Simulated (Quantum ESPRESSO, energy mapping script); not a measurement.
# CrCuO2: exchange couplings from total energies (strain in the xy plane -1 %), part 2 of 2

How strongly do the moments of CrCuO2 couple under PBE+U (3.5/6 eV), QE, GBRV? The plan is to run several orders and fit a Heisenberg model.

PBE with U = 3.5 eV on Cr d and U = 6 eV on Cu d, ortho-atomic projectors; plane waves, U on orthogonalised atomic orbitals unless named otherwise, collinear spin, no spin–orbit coupling.

So far. Step 3 (Run 2 (compensated +−; cell A, 8 atoms)): The run ends antiferromagnetic, 7.77 meV a magnetic atom below the parallel order of its cell. Step 4 (Order 3: parallel, cell B of 8 atoms): The run ends ferromagnetic. For each magnetic atom its energy differs from the parallel run of the first cell by -0.05 meV, an error that one common reference would have brought in.

## 5. Order 4: compensated +−, cell B of 8 atoms

Level of this step: PBE with U = 3.5 eV on Cr d and U = 6 eV on Cu d, ortho-atomic projectors, GBRV potentials (Quantum ESPRESSO).

This order reverses 0 of the 6 neighbours at 2.94 Å and 6 of the 6 neighbours at 5.95 Å, counted for an average magnetic atom.

Input file pw.in:

```
&control
  calculation = 'scf'
  prefix = 'pw'
  outdir = './tmp/'
  pseudo_dir = './pseudo/'
  verbosity = 'low'
/
&system
  ibrav = 0
  nat = 8
  ntyp = 4
  ecutwfc = 45
  ecutrho = 360
  nbnd = 64
  occupations = 'smearing'
  smearing = 'fd'
  degauss = 0.00367493
  nspin = 2
  starting_magnetization(1) = 0.2143
  starting_magnetization(2) = -0.2143
/
&electrons
  conv_thr = 2.0e-08
  electron_maxstep = 120
  mixing_beta = 0.3
  mixing_mode = 'plain'
/
ATOMIC_SPECIES
  Cr1 51.9961 Cr.upf
  Cr2 51.9961 Cr.upf
  Cu 63.5460 Cu.upf
  O 15.9990 O.upf
CELL_PARAMETERS angstrom
  1.47183300 -2.54928954 0.00000000
  2.94366600 0.00000000 0.00000000
  1.47183300 -0.84976318 11.40000000
ATOMIC_POSITIONS crystal
  Cr1 0.75000000 0.75000000 0.75000000
  Cr2 0.25000000 0.25000000 0.25000000
  Cu 0.00000000 0.00000000 0.00000000
  Cu 0.50000000 0.50000000 0.50000000
  O 0.94604000 0.94604000 0.16188000
  O 0.44604000 0.44604000 0.66188000
  O 0.55396000 0.55396000 0.33812000
  O 0.05396000 0.05396000 0.83812000
K_POINTS automatic
  8 8 8 0 0 0
HUBBARD {ortho-atomic}
U Cr1-3d 3.5
U Cr2-3d 3.5
U Cu-3d 6
```

The run is started by

```sh
$ OMP_NUM_THREADS=1 mpirun -n 8 pw.x -nk 8 -in pw.in > pw.out
```

The log of the run:

```text
[banner, memory and clock lines left out]
Program PWSCF v.7.5 starts
[...]
unit-cell volume          =     577.3101 (a.u.)^3
     number of atoms/cell      =            8
[...]
number of electrons       =        90.00
     number of Kohn-Sham states=           64
     kinetic-energy cutoff     =      45.0000  Ry
     charge density cutoff     =     360.0000  Ry
[...]
The total energy is F=E-TS. E is the sum of the following terms:
     one-electron contribution =    -826.45112348 Ry
     hartree contribution      =     461.72137266 Ry
     xc contribution           =    -152.50080419 Ry
     ewald contribution        =    -770.73095725 Ry
     Hubbard energy            =       0.43168065 Ry
     total magnetization       =    -0.00 Bohr mag/cell
     absolute magnetization    =     6.27 Bohr mag/cell
     convergence has been achieved in  14 iterations
[key lines of the parts left out:]
!    total energy              =   -1287.52983162 Ry
the Fermi energy is    12.2062 ev
```

It took 1.7 min on 8 MPI ranks of Arm Neoverse V1, shared host; peak memory 1.6 GiB.

The run ends antiferromagnetic, 1.37 meV a magnetic atom below the parallel order of its cell.

## 6. Parallel start in cell C (8 atoms)

A new cell needs its own zero of energy.

This run holds the same structure in another cell (b 2.944 → 5.099 Å, c 11.526 → 5.948 Å, α 82.7 → 106.6°, β 82.7 → 90.0°, γ 60.0 → 90.0°).

Input file pw.in:

```
&control
  calculation = 'scf'
  prefix = 'pw'
  outdir = './tmp/'
  pseudo_dir = './pseudo/'
  verbosity = 'low'
/
&system
  ibrav = 0
  nat = 8
  ntyp = 3
  ecutwfc = 45
  ecutrho = 360
  nbnd = 67
  occupations = 'smearing'
  smearing = 'fd'
  degauss = 0.00367493
  nspin = 2
  starting_magnetization(1) = 0.2143
/
&electrons
  conv_thr = 2.0e-08
  electron_maxstep = 120
  mixing_beta = 0.3
  mixing_mode = 'plain'
/
ATOMIC_SPECIES
  Cr 51.9961 Cr.upf
  Cu 63.5460 Cu.upf
  O 15.9990 O.upf
CELL_PARAMETERS angstrom
  -1.47183300 2.54928954 0.00000000
  -4.41549900 -2.54928954 0.00000000
  1.47183300 0.84976318 5.70000000
ATOMIC_POSITIONS crystal
  Cr 0.50000000 0.00000000 0.50000000
  Cr 0.00000000 0.50000000 0.50000000
  Cu 0.50000000 0.50000000 0.00000000
  Cu 0.00000000 0.00000000 0.00000000
  O 0.50000000 0.60792000 0.32376000
  O 0.00000000 0.10792000 0.32376000
  O 0.50000000 0.39208000 0.67624000
  O 0.00000000 0.89208000 0.67624000
K_POINTS automatic
  7 4 4 0 0 0
HUBBARD {ortho-atomic}
U Cr-3d 3.5
U Cu-3d 6
```

The log of the run:

```text
[banner, memory and clock lines left out]
Program PWSCF v.7.5 starts
[...]
unit-cell volume          =     577.3101 (a.u.)^3
     number of atoms/cell      =            8
[...]
number of electrons       =        90.00
     number of Kohn-Sham states=           67
     kinetic-energy cutoff     =      45.0000  Ry
     charge density cutoff     =     360.0000  Ry
[...]
The total energy is F=E-TS. E is the sum of the following terms:
     one-electron contribution =    -826.45223653 Ry
     hartree contribution      =     461.72404467 Ry
     xc contribution           =    -152.50194743 Ry
     ewald contribution        =    -770.73095725 Ry
     Hubbard energy            =       0.43147562 Ry
     total magnetization       =     6.00 Bohr mag/cell
     absolute magnetization    =     6.31 Bohr mag/cell
     convergence has been achieved in  14 iterations
[key lines of the parts left out:]
!    total energy              =   -1287.52962092 Ry
the Fermi energy is    12.2557 ev
```

Run time: 66 s. Hardware: 8 MPI ranks; peak memory 1.3 GiB.

The run ends ferromagnetic. For each magnetic atom its energy differs from the parallel run of the first cell by 0.01 meV, an error that one common reference would have brought in.

## 7. Order 6: compensated +−, cell C of 8 atoms

This order reverses 4 of the 6 neighbours at 2.94 Å and 4 of the 6 neighbours at 5.95 Å, counted for an average magnetic atom.

pw.in: that of step 6 with these lines changed.

```diff
@@ -10,6 +10,6 @@
   nat = 8
-  ntyp = 3
+  ntyp = 4
   ecutwfc = 45
   ecutrho = 360
-  nbnd = 67
+  nbnd = 64
   occupations = 'smearing'
@@ -19,2 +19,3 @@
   starting_magnetization(1) = 0.2143
+  starting_magnetization(2) = -0.2143
 /
@@ -27,3 +28,4 @@
 ATOMIC_SPECIES
-  Cr 51.9961 Cr.upf
+  Cr1 51.9961 Cr.upf
+  Cr2 51.9961 Cr.upf
   Cu 63.5460 Cu.upf
@@ -35,4 +37,4 @@
 ATOMIC_POSITIONS crystal
-  Cr 0.50000000 0.00000000 0.50000000
-  Cr 0.00000000 0.50000000 0.50000000
+  Cr1 0.50000000 0.00000000 0.50000000
+  Cr2 0.00000000 0.50000000 0.50000000
   Cu 0.50000000 0.50000000 0.00000000
@@ -46,3 +48,4 @@
 HUBBARD {ortho-atomic}
-U Cr-3d 3.5
+U Cr1-3d 3.5
+U Cr2-3d 3.5
 U Cu-3d 6
```

The log of the run:

```text
[banner, memory and clock lines left out]
Program PWSCF v.7.5 starts
[...]
unit-cell volume          =     577.3101 (a.u.)^3
     number of atoms/cell      =            8
[...]
number of electrons       =        90.00
     number of Kohn-Sham states=           64
     kinetic-energy cutoff     =      45.0000  Ry
     charge density cutoff     =     360.0000  Ry
[...]
The total energy is F=E-TS. E is the sum of the following terms:
     one-electron contribution =    -826.40428155 Ry
     hartree contribution      =     461.65906736 Ry
     xc contribution           =    -152.48845743 Ry
     ewald contribution        =    -770.73095725 Ry
     Hubbard energy            =       0.43382871 Ry
     total magnetization       =     0.00 Bohr mag/cell
     absolute magnetization    =     6.28 Bohr mag/cell
     convergence has been achieved in  14 iterations
[key lines of the parts left out:]
!    total energy              =   -1287.53080016 Ry
the Fermi energy is    12.3364 ev
```

Wall time 65 s (8 MPI ranks); peak memory 1.3 GiB; 8.7 min of CPU time.

The run ends antiferromagnetic, 8.02 meV a magnetic atom below the parallel order of its cell.

## 8. From energies to couplings

Each energy difference is a sum of couplings weighted by the pairs that the order reverses. A few near shells are fitted to the differences by least squares. Energies are those extrapolated to zero occupation width, not the free energies F.

Energies from the parallel order of the same cell:

| order | atoms | energy (meV a magnetic atom) | moments (μB) | moments kept as typed | opposed neighbours at 2.94, 5.95 Å |
| --- | --- | --- | --- | --- | --- |
| parallel in cell A | 8 | 0.00 | 2.48 | yes | 0, 0 |
| compensated +− in cell A | 8 | -7.77 | 2.45 | yes | 4, 2 |
| parallel in cell B | 8 | 0.00 | 2.48 | yes | 0, 0 |
| compensated +− in cell B | 8 | -1.37 | 2.48 | yes | 0, 6 |
| parallel in cell C | 8 | 0.00 | 2.48 | yes | 0, 0 |
| compensated +− in cell C | 8 | -8.02 | 2.45 | yes | 4, 4 |

The Heisenberg fit (each pair counts twice, positive J is ferromagnetic):

```csv
pair,distance (Å),neighbours,J (meV)
Cr–Cr,2.94,6,-0.903
Cr–Cr,5.95,6,-0.112
```

These orders cannot tell some unfitted shells from fitted ones: the value at 2.94 Å holds J(2.94) + J(5.10) + 2 J(7.79) and the value at 5.95 Å holds J(5.95) + 2 J(7.26); other unfitted shells add to the values wholly or in part. No temperature is drawn.

Adding the shell at 6.64 Å gives -0.90, -0.10 and -0.013 meV, an exact solve that tests nothing.

The script's first fit took in one more shell; these couplings were computed anew from the same energies.

## 9. Summary of results

```yaml
lowest_order_tried: compensated +− in cell C
largest_fitted_value_a_combination_of_shells_cr_cr_at_2p94_a: -0.903 meV
```

**Reading.** Of the orders tried, CrCuO2 (strain in the xy plane -1 %) prefers the order “compensated +− in cell C” under PBE+U (3.5/6 eV), QE, GBRV, with 4 of 6 neighbours at 2.94 Å and 4 of 6 neighbours at 5.95 Å opposed. The next opposed order lies only 0.25 meV higher, so the two are not resolved. Orders that were not tried, spirals among them, may lie lower. The largest fitted value is -0.90 meV, at 2.94 Å. It is a combination of shells that these orders cannot split, so neither its size nor its sign can be laid on that pair alone. The orders also reverse pairs at 5.10 and 6.64 Å, which are not fitted, so the fitted values hold their part too. No fitted order reverses the pairs at 5.89 Å, so their coupling is unknown and is set to zero in the model. With 3 differences for 2 couplings the fit misses by 0.097 meV at most, a small part of the spread. Taking in the shell at 6.64 Å as well gives -0.90, -0.10 and -0.013 meV. The shorter fit, which has an equation to spare, is the one used. In the fitted orders moments change by up to 1.1 % against the parallel run of the same cell, so their size stays put. With a near shell that the orders cannot separate, no temperature is given.

6 further runs of the session are left out of this account and of its counts and ranges: runs hit by known faults of a program or its files, repeats, responses too ill-conditioned to give a U, cells squeezed past sense, harmless faults, or fits whose shells could not be counted again from the structure.

[Logs and program files are shortened in this print: banners, set-up blocks, solver, clock and traceback lines can be left out without a mark of their own.]

[Logs are printed without paths, hosts, clocks, repeated set-up lines and the standing remarks that a program may print on its own settings, such as how far it seeks lower states.]

[Hosts, paths, dates, database ids (printed as entryN), source tags and the programs' standing remarks are cut or masked in the printed files.]

[Where a cell is said to come from a database of computed structures, the database is the Materials Project.]
